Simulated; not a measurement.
**Te2Pt (model structure) sheet: optical absorption**

Aim: how much light one layer of Te2Pt (model structure) absorbs, and at which energies. The cell was made here by substitution or stacking, whether or not such a phase is known.

Calculated with an electronic-structure code; DFT, PBE, plane-wave PAW, default files, scalar-relativistic, independent-particle optical response without local fields.

Report form: the programs' logs are mostly left out.

## 1. Set-up

The cell holds 3 atoms: 1 Pt and 2 Te. Its edges and angles: a = 4.010 Å, b = 4.010 Å, c = 28.893 Å, α = 90.0°, β = 90.0°, γ = 120.0°. All Pd replaced by Pt in a single layer of Te2Pd. Vacuum lies along c. The height across the vacuum is the one that the program set for its solve, not the one typed.

## 2. Relaxation

The structure was built or cut out here, so it is relaxed before any spectrum is computed.

This step: DFT, PBE, plane-wave PAW, default files, scalar-relativistic, relaxation.

File input.yaml:

```yaml
crystal:
  lattice:
    - [4.01023843, 0.0, 0.0]
    - [-2.00511922, 3.47296836, 0.0]
    - [0.0, 0.0, 18.5631]
  atoms:
    - { symbol: Pt, position: [0.33333333, 0.66666667, 0.5] }
    - { symbol: Te, position: [0.0, 0.0, 0.56858834] }
    - { symbol: Te, position: [0.66666667, 0.33333333, 0.43141166] }
  periodic: [true, true, false]
kpoints:
  mp_grid: { grid: [8, 8, 1] }
scf:
  occupations: { method: fermi_dirac, width: 0.05 }
hamiltonian:
  xc: pbe
  pseudopotentials: { kind: paw }
output:
  forces: true
  stress: true
relax:
  f_tol: 0.02
  max_steps: 50
  cell: {}
```

Run with:

```bash
$ dft run input.yaml --threads 4 --pin off --max-ram 8192MiB --backend cpu --events-out ev --progress --plain --runs-dir out
```

Run time: 6.7 s. Hardware: 4 threads of Intel Xeon Platinum 8488C (Sapphire Rapids), shared host; peak memory 0.8 GiB; 25 s of CPU time.

With the open boundary the program solves in a cell lengthened to 28.9 Å along the normal; volumes below are of that cell.

Step by step:

| step | energy less that of the first step (eV) | largest force component (eV/Å) | volume (Å³) |
| --- | --- | --- | --- |
| 1 | 0.0000 | 1.4592 | 402.40 |
| 2 | -0.1056 | 0.7953 | 407.04 |
| 3 | -0.1740 | 0.0317 | 406.21 |
| 4 | -0.1743 | 0.0043 | 405.32 |
| 5* | -0.1745 | 0.0043 | 405.32 |

Relaxation steps marked * repeat the geometry before them on a plane-wave basis chosen anew for their cell, so energy and pressure can jump there.

Forces are held to the 12 operations that the run works with; a distortion that breaks them can't arise in this run.

| cell as run | before | after | change |
| --- | --- | --- | --- |
| a (Å) | 4.010 | 4.025 | +0.4 % |
| b (Å) | 4.010 | 4.025 | +0.4 % |

The atoms that moved most (Å, along periodic axes as changes of fractional coordinates times the final cell, across vacuum about the mean position):

| atom | dx | dy | dz | length |
| --- | --- | --- | --- | --- |
| Te2 | 0.000 | 0.000 | 0.116 | 0.116 |
| Te3 | 0.000 | 0.000 | -0.116 | 0.116 |

Final coordinates:

```xyz
3
Lattice="4.0248 0.0000 0.0000 -2.0124 3.4855 0.0000 0.0000 0.0000 28.8928" Properties=species:S:1:pos:R:3
Pt    0.0000    2.3237    9.2816
Te    0.0000    0.0000   10.6704
Te    2.0124    1.1618    7.8927
```

The relaxation ends with a largest force component of 0.0043 eV/Å.

## 3. Ground state and bands

The self-consistent density comes first; it also tells whether there is a gap, which decides the occupations and the need for a Drude term.

This step: DFT, PBE, plane-wave PAW, default files, scalar-relativistic, ground state.

The cell differs from the one that the last finished run ended in (c 28.893 → 17.780 Å).

File input.yaml:

```yaml
crystal:
  lattice:
    - [4.0247622073, 2.9e-09, 0.0]
    - [-2.0123811062, 3.4855463143, 0.0]
    - [0.0, 0.0, 17.78]
  atoms:
    - { symbol: Pt, position: [0.3333333333, 0.6666666667, 0.5] }
    - { symbol: Te, position: [0.0, 0.0, 0.5781121162] }
    - { symbol: Te, position: [0.6666666667, 0.3333333333, 0.4218878838] }
kpoints:
  mp_grid: { grid: [8, 8, 1] }
  band_path:
    path:
      - [0.0, 0.0, 0.0]
      - [0.5, 0.0, 0.0]
      - [0.33333333, 0.33333333, 0.0]
      - [0.0, 0.0, 0.0]
    npoints: 20
scf:
  occupations: { method: fermi_dirac, width: 0.05 }
  n_extra_bands: 7
hamiltonian:
  xc: pbe
  pseudopotentials: { kind: paw }
output:
  forces: true
  stress: true
  populations: true
  write_bands: true
  write_density: true
  write_potential: true
  elf: true
  volumetric_format: npy
```

Elapsed: 2.9 s, on 4 threads; peak memory 0.7 GiB; 11 s of CPU time.

Read-outs, printed or worked out from the files:

| Quantity | Value |
| --- | --- |
| free energy | -26484.0205 eV |
| Fermi energy | 0.8952 eV |
| gap by band count | 0.7986 eV |
| electrons | 50 |
| symmetry operations | 12 |
| gap on the path | 0.7610 eV |
| least direct gap on the path | 1.035 eV |

There is a gap, 0.76 eV on the path, so no carriers' term is needed.

Electronic bands along the path, in eV, zero at the Fermi level; v1 is the highest filled band, c1 the lowest empty one:

| point | v4 | v3 | v2 | v1 | c1 | c2 | c3 | c4 |
| --- | --- | --- | --- | --- | --- | --- | --- | --- |
| Γ | -2.23 | -0.99 | -0.36 | -0.36 | 1.97 | 1.97 | 3.42 | 3.74 |
| halfway | -3.04 | -1.60 | -1.08 | -0.79 | 0.45 | 1.62 | 3.57 | 4.50 |
| M | -3.21 | -2.90 | -2.40 | -1.96 | 1.32 | 1.71 | 2.81 | 4.67 |
| halfway | -3.28 | -3.11 | -1.94 | -1.91 | 0.86 | 1.17 | 3.61 | 5.68 |
| K | -3.40 | -2.79 | -2.00 | -2.00 | 0.73 | 0.73 | 4.06 | 6.23 |
| halfway | -3.16 | -1.70 | -1.68 | -0.66 | 0.70 | 0.96 | 4.34 | 4.71 |
| Γ | -2.23 | -0.99 | -0.36 | -0.36 | 1.97 | 1.97 | 3.42 | 3.74 |

Valence density in the ca plane at fractional y = 0.000, with atoms of Te within 0.2 Å of it. It is the smooth field of the valence electrons, not physical close to the nuclei.

Ten steps, logarithmic in the rise over the least value, from '0' (0 e/Å³) to '9' (14 e/Å³), each cell a mean:
```
00000000000000000000012479852100000000000000
00000000000000000001112345531000000000000000
00000000000000000111222222211000000000000000
00000000000000001222222211100000000000000000
00000000000000001223333211000000000000000000
00000000000000001122222221110000000000000000
00000000000000000111112233321000000000000000
00000000000000000000012357642100000000000000
00000000000000000000012489963100000000000000
```
Atoms in or near the plane, at fractional coordinates: Te at (0.58, 0.00).

Electrostatic potential energy in the ca plane at fractional y = 0.000, with atoms of Te within 0.2 Å of it. With pseudopotentials it is smooth inside the atoms' cores, unlike the true potential.

Values in units of 1e0 eV, 5 rows by 16 columns, each cell a mean:
```
 5.3  5.3  5.3  5.3  5.2  4.8  3.8  3.5 -5.2 -2.5 -1.2  5.2  5.3  5.3  5.3  5.3
 5.3  5.3  5.3  5.3  5.2  4.4  0.7  0.4 -0.4 -2.2  3.6  5.2  5.3  5.3  5.3  5.3
 5.3  5.3  5.3  5.3  5.2  4.1 -2.2 -2.7 -0.2  3.3  4.6  5.2  5.3  5.3  5.3  5.3
 5.3  5.3  5.3  5.3  5.2  4.5  1.8  1.6 -1.5 -5.3  2.7  5.2  5.3  5.3  5.3  5.3
 5.3  5.3  5.3  5.3  5.2  4.8  4.1  3.6 -5.4  0.9 -2.1  5.1  5.3  5.3  5.3  5.3
```
Atoms in or near the plane, at fractional coordinates: Te at (0.58, 0.00).

## 4. Spectrum

The spectrum is a sum over vertical transitions between filled and empty bands at the fixed density, so many empty bands are needed.

This step: DFT, PBE, plane-wave PAW, default files, scalar-relativistic, independent-particle optical response without local fields.

input.yaml, the sections that differ from step 3:

```yaml
kpoints:
  mp_grid: { grid: [8, 8, 1] }
scf:
  occupations: { method: fixed }
output:
  optics:
    e_range: [0, 20]
    de: 0.05
    sigma: 0.15
    nscf_kmesh: { grid: [15, 15, 1] }
    bands: { spectra_wanted_up_to: 20 }
# crystal, hamiltonian: as in step 3
```

It took 24 s on 4 threads; peak memory 1.4 GiB; 93 s of CPU time.

Read-outs, printed or worked out from the files:

| Property | Result |
| --- | --- |
| static polarisability along x | 12.71 Å |
| onset (0.5 % absorbance, or the direct gap if higher) | 1.035 eV |
| strongest absorbance peak | 5.192 eV |
| peak absorbance | 19.39 % |
| least direct gap on the mesh | 1.035 eV |
| bands summed | 110 |
| spectra valid up to | 27.47 eV |
| program's estimate of the k-sum error in Im epsilon | 0.11 % |
| electrons in the f-sum | 33.34 |

The absorbance of the free sheet, E ∥ x or y has structure finer than the step of the table below, so its rows give means over 0.5 eV, whole bins alone (the curve runs from 0 to 20 eV). Peaks (eV: height): 1.40: 17.3, 2.35: 13.0, 3.40: 11.4, 5.20: 19.4, 10.00: 11.1.

Absorbance of the free sheet, E ∥ x or y against photon energy; means over each step:

| photon energy (eV) | absorbance of the free sheet, E ∥ x or y (%) |
| --- | --- |
| 0.5 | 0.00321 |
| 1.0 | 5.51 |
| 1.5 | 15.3 |
| 2.0 | 11.3 |
| 2.5 | 12.3 |
| 3.0 | 8.95 |
| 3.5 | 9.09 |
| 4.0 | 5.07 |
| 4.5 | 10.7 |
| 5.0 | 16.8 |
| 5.5 | 15.2 |
| 6.0 | 11.6 |
| 6.5 | 6.82 |
| 7.0 | 5.82 |
| 7.5 | 4.84 |
| 8.0 | 5.46 |
| 8.5 | 7.72 |
| 9.0 | 7.93 |
| 9.5 | 9.02 |
| 10.0 | 10.6 |
| 10.5 | 8.69 |
| 11.0 | 8.37 |
| 11.5 | 7.04 |
| 12.0 | 7.14 |
| 12.5 | 5.95 |
| 13.0 | 6.36 |
| 13.5 | 5.20 |
| 14.0 | 4.24 |
| 14.5 | 3.90 |
| 15.0 | 4.09 |
| 15.5 | 3.96 |
| 16.0 | 3.50 |
| 16.5 | 3.33 |
| 17.0 | 2.91 |
| 17.5 | 2.73 |
| 18.0 | 2.45 |
| 18.5 | 2.59 |
| 19.0 | 3.10 |
| 19.5 | 2.85 |

Im polarisability per area, E ∥ x or y against photon energy; read off at these points:

| photon energy (eV) | Im polarisability per area, E ∥ x or y (Å) |
| --- | --- |
| 0.50 | 0 |
| 1.00 | 7.41 |
| 1.35 | 24.1 |
| 1.50 | 20.3 |
| 2.00 | 9.32 |
| 2.50 | 8.71 |
| 3.00 | 4.65 |
| 3.50 | 5.26 |
| 4.00 | 2.05 |
| 4.50 | 4.00 |
| 5.00 | 6.11 |
| 5.20 | 7.37 |
| 5.50 | 5.10 |
| 6.00 | 3.65 |
| 6.50 | 1.74 |
| 7.00 | 1.48 |
| 7.50 | 1.08 |
| 8.00 | 1.14 |
| 8.50 | 1.58 |
| 9.00 | 1.48 |
| 9.50 | 1.65 |
| 10.00 | 1.98 |
| 10.50 | 1.36 |
| 11.00 | 1.30 |
| 11.50 | 0.962 |
| 12.00 | 1.04 |
| 12.50 | 0.780 |
| 13.00 | 0.867 |
| 13.50 | 0.644 |
| 14.00 | 0.503 |
| 14.50 | 0.422 |
| 15.00 | 0.439 |
| 15.50 | 0.419 |
| 16.00 | 0.357 |
| 16.50 | 0.330 |
| 17.00 | 0.272 |
| 17.50 | 0.258 |
| 18.00 | 0.217 |
| 18.50 | 0.215 |
| 19.00 | 0.271 |
| 19.50 | 0.239 |
| 20.00 | 0.228 |

Re polarisability per area, E ∥ x or y against photon energy:

| photon energy (eV) | Re polarisability per area, E ∥ x or y (Å) |
| --- | --- |
| 0.0 | 12.7 |
| 0.5 | 14.2 |
| 1.0 | 24.9 |
| 1.5 | 2.31 |
| 2.0 | 0.125 |
| 2.5 | -1.08 |
| 3.0 | -1.35 |
| 3.5 | -2.22 |
| 4.0 | 0.0641 |
| 4.5 | 3.42 |
| 5.0 | 1.16 |
| 5.5 | -2.80 |
| 6.0 | -2.92 |
| 6.5 | -2.44 |
| 7.0 | -1.41 |
| 7.5 | -1.02 |
| 8.0 | -0.411 |
| 8.5 | -0.388 |
| 9.0 | -0.614 |
| 9.5 | -0.369 |
| 10.0 | -0.712 |
| 10.5 | -0.986 |
| 11.0 | -0.991 |
| 11.5 | -0.936 |
| 12.0 | -0.999 |
| 12.5 | -0.879 |
| 13.0 | -0.919 |
| 13.5 | -0.913 |
| 14.0 | -0.843 |
| 14.5 | -0.663 |
| 15.0 | -0.674 |
| 15.5 | -0.625 |
| 16.0 | -0.607 |
| 16.5 | -0.538 |
| 17.0 | -0.533 |
| 17.5 | -0.481 |
| 18.0 | -0.429 |
| 18.5 | -0.370 |
| 19.0 | -0.374 |
| 19.5 | -0.357 |
| 20.0 | -0.342 |

## 5. Static response with local fields

A static field by perturbation theory: the induced potential is included, and the Born charges come with it.

This step: DFT, PBE, plane-wave PAW, default files, scalar-relativistic, static field response by perturbation theory with local fields.

input.yaml, the sections that differ from step 4:

```yaml
crystal:
  lattice:
    - [4.0247622073, 2.9e-09, 0.0]
    - [-2.0123811062, 3.4855463143, 0.0]
    - [0.0, 0.0, 17.78]
  atoms:
    - { symbol: Pt, position: [0.3333333333, 0.6666666667, 0.5] }
    - { symbol: Te, position: [0.0, 0.0, 0.5781121162] }
    - { symbol: Te, position: [0.6666666667, 0.3333333333, 0.4218878838] }
  periodic: [true, true, false]
dielectric: {}
# kpoints, scf, hamiltonian: as in step 4
# output: removed
```

The job ended after 53 s (4 threads; peak memory 1.8 GiB).

Numbers from this step:

```
static polarisability along x : 11.78 Å
```

Polarisability per area with local fields (Å):

```
11.78  0.00  0.00
 0.00 11.78  0.00
 0.00  0.00  0.44
```

Diagonal elements. Born, by row:

| atom | Z*xx (e) | Z*yy (e) | Z*zz (e) |
| --- | --- | --- | --- |
| Pt1 | 1.489 | 1.489 | -0.053 |
| Te2 | -0.744 | -0.744 | 0.026 |
| Te3 | -0.744 | -0.744 | 0.026 |

The principal values of the polarisability per area with local fields are 0.44, 11.78 and 11.78 Å.

## 6. Outcome

| Quantity | Value |
| --- | --- |
| gap on the path | 0.761 eV |
| least direct gap on the path | 1.03 eV |
| static polarisability along x | 12.7 Å |
| onset (0.5 % absorbance, or the direct gap if higher) | 1.03 eV |
| strongest absorbance peak | 5.19 eV |
| peak absorbance | 19.4 % |
| static polarisability along x (static response with local fields) | 11.8 Å |

What this shows: At this level (PBE, independent particles) the Te2Pt sheet has a static in-plane polarisability of 12.71 Å (11.78 Å with local fields) and absorbs 12.5 % of green light at normal incidence. The gap is indirect (0.76 eV), so absorption without phonons can begin only at the direct gap of 1.03 eV. Lines 0.15 eV wide carry a tail of absorption under the direct gap, past the threshold already at 0.85 eV. In the base run the highest peak of the absorbance is 19.4 % of normally incident light, at 5.19 eV (E ∥ x, up to 20 eV). With local fields and the functional's kernel the static response is 11.8 against 12.7 for independent particles (-7 %). In the base spectrum excitons and phonon-assisted transitions are missing, and so are local fields; PBE gaps are as a rule too small, which pulls the onset down and the polarisability up. In the base run ε includes the program's bounded estimate of what the bands above those summed add. Spin-orbit coupling is left out although heavy atoms are present. In the base run the cell is 17.8 Å high, and the in-plane polarisability is (ε − 1) times that height over 4π; a run in another cell uses its own height. Besides steps told in other documents, this task had 1 step that the program refused or didn't finish; those not told in a step above aren't shown.

[Logs are printed without paths, hosts, clocks, repeated set-up lines and the standing remarks that a program may print on its own settings, such as how far it seeks lower states.]

[Hosts, paths, dates, database ids (printed as entryN), source tags and the programs' standing remarks are cut or masked in the printed files.]
